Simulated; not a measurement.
## Levels of theory for the phonons of AgO (F-43m)

Which level is worth its cost for the vibrations of AgO (F-43m)?

Calculated with an electronic-structure code; DFT PBEsol, scalar-relativistic, plane waves, PAW, in the first sound run; inputs show where later runs differ.

## (1) The starting structure

It takes space group F-43m (No. 216, cubic). The conventional cell has a = 4.816 Å, b = 4.816 Å, c = 4.816 Å, α = 90.00°, β = 90.00°, γ = 90.00°. Nearest to Ag lie 4 O at 2.09 Å. Nearest to O lie 4 Ag at 2.09 Å. Farther neighbours and most contacts between anions are not listed.

## (2) Rough relaxation

The start is far from rest, so a relaxation with loose tolerances brings it close first.

input.yaml

```yaml
crystal:
  lattice:
    - [0.0, 2.408, 2.408]
    - [2.408, 0.0, 2.408]
    - [2.408, 2.408, 0.0]
  atoms:
    - { symbol: Ag, position: [0.0, 0.0, 0.0] }
    - { symbol: O, position: [0.25, 0.25, 0.25] }
kpoints:
  mp_grid: { grid: [8, 8, 8] }
hamiltonian:
  xc: pbesol
scf:
  occupations: { method: gaussian, width: 0.1 }
output:
  forces: true
  stress: true
  eigenvalues: true
relax:
  adjacent_minimum: "off"
  f_tol: 0.05
  max_steps: 80
  cell: { stress_tol: 0.5 }
```

The run is started by

```
> dft run input.yaml --threads 4 --pin off --max-ram 7168MiB --backend cpu --events-out ev --progress --plain --runs-dir out
```

Numbers of over 12 decimals in the logs are rounded to 6 here.

Output:

```text
The last accepted step is kept in <dir> (removed where the run ends without a failure and the disk answers)
Engine: dft, aarch64-unknown-linux-gnu
Pseudopotentials: kind: paw
Pseudopotential: Ag, paw, valence charge 19, recommended cutoff 420 eV (normal), Ag.paw
Pseudopotential: O, paw, valence charge 6, recommended cutoff 420 eV (normal), O.paw
Functional definition: PBEsol
  exchange = pbesol_x
[...]
--- Relaxed structure (4 steps of the walk, 4 accepted, 2 SCFs on fresh bases) ---
  F+E_penalty+E_count = -8080.07960545 eV   max|allowed force component| = 1.318e-16 eV/Å   (the final SCF, on the basis selected at the relaxed cell)
  cell:  # Å, volume = 30.2887 Å³
    - [0, 2.474097, 2.474097]
    - [2.474097, 0, 2.474097]
    - [2.474097, 2.474097, 0]
  atoms:
    - { symbol: Ag, position: [0, 0, 0] }
    - { symbol: O, position: [0.250000, 0.250000, 0.250000] }
[key lines of the parts left out:]
SCF converged after 3 iterations
Free energy (F): -8080.079605 eV
Fermi energy:    9.598146 eV
P = ⅓ Tr σ = 0.0496 GPa (0.496 kbar)
```

It took 2.6 s on 4 threads of Arm Neoverse V2, shared host; peak memory 0.3 GiB; 8.6 s of CPU time.

This run has no spin polarisation although its electron count is odd.

The steps of the relaxation:

```tsv
step	energy less that of the first step (eV)	largest force component (eV/Å)	pressure (GPa)	volume (Å³)
1	0.0000	0.0000	10.92	27.93
2	-0.0630	0.0000	2.02	29.68
3	-0.0648	0.0000	0.24	30.11
4*	-0.0741	0.0000	0.70	30.11
5	-0.0740	0.0000	0.04	30.29
6*	-0.0745	0.0000	0.05	30.29
```

Relaxation steps marked * repeat the geometry before them on a plane-wave basis chosen anew for their cell, so energy and pressure can jump there.

The run keeps the 24 symmetry operations that it works with, so distortions that break them were not tested.

```tsv
conventional cell, symmetrised	before	after	change
a (Å)	4.816	4.948	+2.7 %
b (Å)	4.816	4.948	+2.7 %
c (Å)	4.816	4.948	+2.7 %
volume (Å³/atom)	13.96	15.14	+8.5 %
```

The relaxed structure:

```xyz
2
Lattice="0.0000 2.4741 2.4741 2.4741 0.0000 2.4741 2.4741 2.4741 0.0000" Properties=species:S:1:pos:R:3 pbc="T T T"
Ag    0.0000    0.0000    0.0000
O     1.2370    1.2370    1.2370
```

This step gave:

- pressure: 0.04957 GPa
- volume per atom: 15.14 Å³
- gap on the k-mesh: 0 eV

In this step the volume went from 13.96 to 15.14 Å³/atom.

## (3) Bringing the structure to rest

The cell and atoms are relaxed, since residual forces and stress would shift the frequencies.

input.yaml

```yaml
crystal:
  lattice:
    - [0.0, 2.4740968979, 2.4740968979]
    - [2.4740968979, 0.0, 2.4740968979]
    - [2.4740968979, 2.4740968979, 0.0]
  atoms:
    - { symbol: Ag, position: [0.0, 0.0, 0.0] }
    - { symbol: O, position: [0.25, 0.25, 0.25] }
kpoints:
  mp_grid: { grid: [12, 12, 12] }
hamiltonian:
  xc: pbesol
scf:
  occupations: { method: gaussian, width: 0.1 }
output:
  forces: true
  stress: true
  eigenvalues: true
  write_density: true
  write_potential: true
  elf: true
  volumetric_format: npy
relax:
  adjacent_minimum: "off"
  f_tol: 0.005
  max_steps: 80
  cell: { stress_tol: 0.05 }
```

Output:

```text
[...]
Crystal: 2 atoms, lattice volume = 30.289 Å³
Basis set: ecut = 420 eV, 609 PW (Γ), exchange–correlation on 48×48×48 points (8 copies of the dense FFT grid, shifted against one another)
Bands: 17, of which v1, the nominal top of the filled ones, is band 13 counted from 1 (12 counted from 0)
Symmetry: 24 space group operations
[...]
k-points: 72 of 1728 (time reversal used)
[...]
SCF iter   1: F=—  HF=-8080.092801 eV  |F-HF|=—  |Δ(HF+E_count)|=         —  Δρ=1.55e-2  dr2=6.30e-2  ethr=1.77e-3  ⟨swp⟩=5.1  Hψ=5333  notcnv=0
[...]
SCF iter   7: F=-8080.077699 eV  HF=-8080.077699 eV  |F-HF|=1.40e-9  |Δ(HF+E_count)|=   2.51e-8  Δρ=2.33e-6  dr2=8.47e-10  ethr=4.00e-10  ⟨swp⟩=8.4  Hψ=7537  notcnv=0
SCF 1 converged in 7 iterations: F = -8080.077699 eV  dr2 = 8.47e-10
[...]
relax step   1: F+E_penalty+E_count = -8080.07769923 eV  Δ(F+E_penalty+E_count) = +0.000e0 eV  max|allowed force component| = 1.018e-16 eV/Å  Δτ_max = 0.0000 Å  P = +0.088 GPa  Ω = 30.289 Å³  (7 SCF iters, dr2 threshold 1.00e-7 eV, accepted)
Crystal: 2 atoms, lattice volume = 30.308 Å³
[...]
SCF iter   4: F=-8080.077651 eV  HF=-8080.077651 eV  |F-HF|=9.95e-9  |Δ(HF+E_count)|=   1.92e-8  Δρ=6.37e-6  dr2=1.12e-8  ethr=7.68e-11  ⟨swp⟩=5.0  Hψ=6885  notcnv=0
SCF 2 converged in 4 iterations: F = -8080.077651 eV  dr2 = 1.12e-8
relax step   2: F+E_penalty+E_count = -8080.07765100 eV  Δ(F+E_penalty+E_count) = +4.822e-5 eV  max|allowed force component| = 9.946e-17 eV/Å  Δτ_max = 0.0000 Å  P = +0.017 GPa  Ω = 30.308 Å³  energy of the carried Pulay correction = -5.441e-5 eV  (4 SCF iters, dr2 threshold 1.92e-8 eV, accepted)
[...]
SCF iter   7: F=-8080.077682 eV  HF=-8080.077682 eV  |F-HF|=9.09e-13  |Δ(HF+E_count)|=  1.00e-11  Δρ=2.87e-7  dr2=1.08e-11  ethr=1.00e-12  ⟨swp⟩=4.0  Hψ=4888  notcnv=0
SCF 3 converged in 7 iterations: F = -8080.077682 eV  dr2 = 1.08e-11
relax step   3: F+E_penalty+E_count = -8080.07768179 eV  Δ(F+E_penalty+E_count) = -3.078e-5 eV  max|allowed force component| = 8.327e-17 eV/Å  Δτ_max = 0.0000 Å  P = +0.019 GPa  Ω = 30.308 Å³  stress off target by 1.89e-2 GPa  SCF on the basis re-selected at this cell (its energy is not comparable with the rows above)  (7 SCF iters)
[...]
SCF converged after 7 iterations
Free energy (F): -8080.077682 eV
[...]
Internal energy: -8080.065308 eV  (E = F + TS)
E sigma→0 (E₀):  -8080.071495 eV
Entropy (-TS):   -0.012374 eV (-6.187 meV/atom)
Fermi energy:    9.579619 eV
[...]
--- Stress (GPa, compression-positive) ---
        0.018925       0.000000       0.000000
        0.000000       0.018925      -0.000000
        0.000000      -0.000000       0.018925
  P = ⅓ Tr σ = 0.0189 GPa (0.189 kbar)
--- Band table (eV; the first three rows and the last of 72) ---
  k-point 0: bands = [... 9 lower, 6.5965, 9.8626, 10.4029, 10.4029, 10.4029, 23.2413, 23.2413, 23.2413]
  k-point 1: bands = [... 9 lower, 6.5879, 9.7377, 10.3622, 10.3622, 10.6030, 22.4754, 23.2945, 23.2945]
  k-point 2: bands = [... 9 lower, 6.5750, 9.3219, 10.2411, 10.2411, 11.2138, 20.9594, 23.3945, 23.3945]
  k-point 71: bands = [... 9 lower, 7.2210, 7.2750, 7.3402, 8.9677, 17.0750, 18.1758, 19.4804, 20.0484]
--- Relaxed structure (2 steps of the walk, 2 accepted, 1 SCFs on fresh bases) ---
[...]
cell:  # Å, volume = 30.3078 Å³
    - [0, 2.474617, 2.474617]
    - [2.474617, 0, 2.474617]
    - [2.474617, 2.474617, 0]
  atoms:
    - { symbol: Ag, position: [0, 0, 0] }
    - { symbol: O, position: [0.25, 0.25, 0.25] }
```

The job ended after 3 s (4 threads; peak memory 0.34 GiB; 11 s of CPU time).

Little changed from the start: no atom moved by 0.005 Å and no cell edge by 0.1 %.

Numbers from this step:

```
pressure        : 0.01893 GPa
volume per atom : 15.15 Å³
```

Electrostatic potential energy in the ac plane of a cell with a along [110], b along [-110] and c along [001] of the cube at fractional y = 0.500, with atoms of Ag and O within 0.2 Å of it. With pseudopotentials it is smooth inside the atoms' cores, unlike the true potential.

Ten even steps from '0' (-34 eV) to '9' (15 eV), each cell a mean:
```
9999999999999999999
9999999999999999999
9999999999999999999
9998778999999878999
9985335899997434799
9962002699984101489
9962002699983001489
7873113787885212588
1487557841278656872
0289889810059989950
1499999941279999972
7999999997899999998
9999999999999999999
```
Columns run along a (7.0 Å; values clipped at the 3rd and 97th percentile), rows up along c (4.9 Å), edges of the conventional cell, whose origin can differ from the input's. Atoms in or near the plane, at fractional coordinates: Ag at (0.75, 0.50), Ag at (0.25, 0.50), O at (0.50, 0.25), O at (0.00, 0.25).

Valence density in the ac plane of a cell with a along [110], b along [-110] and c along [001] of the cube at fractional y = 0.500, with atoms of Ag and O within 0.2 Å of it. It is the smooth field of the valence electrons, not physical close to the nuclei.

Ten steps, logarithmic in the rise over the least value, from '_' (0 e/Å³) to '@' (19 e/Å³), each cell a mean:
```
______________________________________
______________________________________
______________________________________
______..::::..__________..::::::..____
____::==****==::______..--++**++--..__
__..--##@@@@##--..____::++%%@@%%++::__
....==##@@@@##==......::**@@@@%%**::..
------**%%%%**--------::==##%%##==::--
**++----====----++****==--==++==--==**
##**--........--**####==::......::==##
**++::______..::++****--..______..==**
--::..________..::----::__________::--
....____________......______________..
```
Columns run along a (7.0 Å), rows up along c (4.9 Å), edges of the conventional cell, whose origin can differ from the input's. Atoms in or near the plane, at fractional coordinates: Ag at (0.75, 0.50), Ag at (0.25, 0.50), O at (0.50, 0.25), O at (0.00, 0.25).

ELF in the ac plane of a cell with a along [110], b along [-110] and c along [001] of the cube at fractional y = 0.500, with atoms of Ag and O within 0.2 Å of it. It is the smooth field of the valence electrons, not physical close to the nuclei.

Ten even steps from '_' (0.01) to '@' (0.80), each cell a mean:
```
______________________________________
______________________________________
________..__________________..________
____..::::::::..______....::::::....__
__..::==****==::..____::--++**++--..__
__..--**%%%%**--..__..::++##%%##==::..
--..--##@@@@**--..--::::++%%@@%%++::::
%%++::++####++::++%%##----**##**----##
@@@@==::====::==@@@@@@##::--==--::##@@
**@@##::....::##@@++##@@==......==@@##
%%@@**::____::##@@%%@@%%==..__..==%%@@
%%##==..____..==##%%%%++::______::++%%
--::..________..::----..__________..--
```
Columns run along a (7.0 Å), rows up along c (4.9 Å), edges of the conventional cell, whose origin can differ from the input's. Atoms in or near the plane, at fractional coordinates: Ag at (0.75, 0.50), Ag at (0.25, 0.50), O at (0.50, 0.25), O at (0.00, 0.25).

In this step the volume went from 15.14 to 15.15 Å³/atom.

## (4) Relaxing to small forces for the phonons

Phonons need a cell at rest on their own settings, so the relaxation is repeated with tight tolerances on forces and stress on the k mesh and occupations of the first response run.

input.yaml, the sections that differ from step 3:

```yaml
crystal:
  lattice:
    - [0.0, 2.4746170094, 2.4746170094]
    - [2.4746170094, 0.0, 2.4746170094]
    - [2.4746170094, 2.4746170094, 0.0]
  atoms:
    - { symbol: Ag, position: [0.0, 0.0, 0.0] }
    - { symbol: O, position: [0.25, 0.25, 0.25] }
scf:
  occupations: { method: methfessel_paxton, width: 0.15 }
relax:
  adjacent_minimum: "off"
  f_tol: 0.001
  max_steps: 60
  cell: { stress_tol: 0.01 }
# kpoints, hamiltonian, output: as in step 3
```

Output:

```text
[...]
Crystal: 2 atoms, lattice volume = 30.308 Å³
Basis set: ecut = 420 eV, 609 PW (Γ), exchange–correlation on 48×48×48 points (8 copies of the dense FFT grid, shifted against one another)
Bands: 17, of which v1, the nominal top of the filled ones, is band 13 counted from 1 (12 counted from 0)
Symmetry: 24 space group operations
[...]
k-points: 72 of 1728 (time reversal used)
[...]
k-point 71: bands = [... 9 lower, 7.2229, 7.2776, 7.3431, 8.9703, 17.0780, 18.1793, 19.4834, 20.0517]
--- Relaxed structure (2 steps of the walk, 2 accepted, 1 SCFs on fresh bases) ---
[...]
cell:  # Å, volume = 30.3033 Å³
    - [0, 2.474496, 2.474496]
    - [2.474496, 0, 2.474496]
    - [2.474496, 2.474496, 0]
  atoms:
    - { symbol: Ag, position: [0, 0, 0] }
    - { symbol: O, position: [0.25, 0.25, 0.25] }
[key lines of the parts left out:]
SCF converged after 6 iterations
Free energy (F): -8080.071817 eV
Fermi energy:    9.579117 eV
P = ⅓ Tr σ = -0.0044 GPa (-0.044 kbar)
```

The job ended after 2.8 s (4 threads; peak memory 0.34 GiB).

Little changed from the start: no atom moved by 0.005 Å and no cell edge by 0.1 %.

Numbers from this step:

- pressure: -0.004447 GPa

Electrostatic potential energy in the ac plane of a cell with a along [110], b along [-110] and c along [001] of the cube at fractional y = 0.500, with atoms of Ag and O within 0.2 Å of it. With pseudopotentials it is smooth inside the atoms' cores, unlike the true potential.

Values in eV, 7 rows by 16 columns, each cell a mean:
```
 14  14  14  15  15  15  14  14  14  14  14  15  15  15  14  14
 14  14  13  11  10  12  13  14  14  14  13  11  10  12  13  14
 13  11  -1 -15 -18  -7   8  13  13  11  -1 -15 -18  -7   8  13
 13   8 -13 -29 -32 -21   2  12  13   8 -13 -29 -32 -21   2  12
-19  -1   4  -8 -10  -1   5 -14 -19  -1   4  -8 -10  -1   5 -14
-28  -6  13  13  13  13   5 -24 -28  -6  13  13  13  13   5 -24
 10  13  15  15  15  15  14  11  10  13  15  15  15  15  14  11
```
Columns run along a (7.0 Å; values clipped at the 3rd and 97th percentile), rows up along c (4.9 Å), edges of the conventional cell, whose origin can differ from the input's. Atoms in or near the plane, at fractional coordinates: Ag at (0.75, 0.50), Ag at (0.25, 0.50), O at (0.50, 0.25), O at (0.00, 0.25).

Valence density in the ac plane of a cell with a along [110], b along [-110] and c along [001] of the cube at fractional y = 0.500, with atoms of Ag and O within 0.2 Å of it. It is the smooth field of the valence electrons, not physical close to the nuclei.

Ten steps, logarithmic in the rise over the least value, from '0' (0 e/Å³) to '9' (19 e/Å³), each cell a mean:
```
0000000000000000000
0000000000000000000
0000000000000000000
0001221000001222100
0024664200013565310
0137997310025898520
1147997411126998621
3336886333324787423
6533443356643454346
7631111367742111247
6520001256631000146
3210000123320000023
1100000011100000001
```
Columns run along a (7.0 Å), rows up along c (4.9 Å), edges of the conventional cell, whose origin can differ from the input's. Atoms in or near the plane, at fractional coordinates: Ag at (0.75, 0.50), Ag at (0.25, 0.50), O at (0.50, 0.25), O at (0.00, 0.25).

ELF in the ac plane of a cell with a along [110], b along [-110] and c along [001] of the cube at fractional y = 0.500, with atoms of Ag and O within 0.2 Å of it. It is the smooth field of the valence electrons, not physical close to the nuclei.

Ten even steps from '_' (0.01) to '@' (0.80), each cell a mean:
```
______________________________________
______________________________________
________..__________________..________
____..::::::::..______....::::::....__
__..::==****==::..____::--++**++--..__
__..--**%%%%**--..__..::++##%%##==::..
--..--##@@@@**--..--::::++%%@@%%++::::
%%++::++####++::++%%##----**##**----##
@@@@==::====::==@@@@@@##::--==--::##@@
**@@##::....::##@@++##@@==......==@@##
%%@@**::____::##@@%%@@%%==..__..==%%@@
%%##==..____..==##%%%%++::______::++%%
--::..________..::----..__________..--
```
Columns run along a (7.0 Å), rows up along c (4.9 Å), edges of the conventional cell, whose origin can differ from the input's. Atoms in or near the plane, at fractional coordinates: Ag at (0.75, 0.50), Ag at (0.25, 0.50), O at (0.50, 0.25), O at (0.00, 0.25).

The forces vanish by symmetry and the pressure is -0.004 GPa, within the tolerances set. The cell now holds 15.15 Å³/atom.

(Continued in part 2 of 3.)

[Logs are printed without paths, hosts, clocks, repeated set-up lines and the standing remarks that a program may print on its own settings, such as how far it seeks lower states.]

[Hosts, paths, dates, database ids (printed as entryN), source tags and the programs' standing remarks are cut or masked in the printed files.]
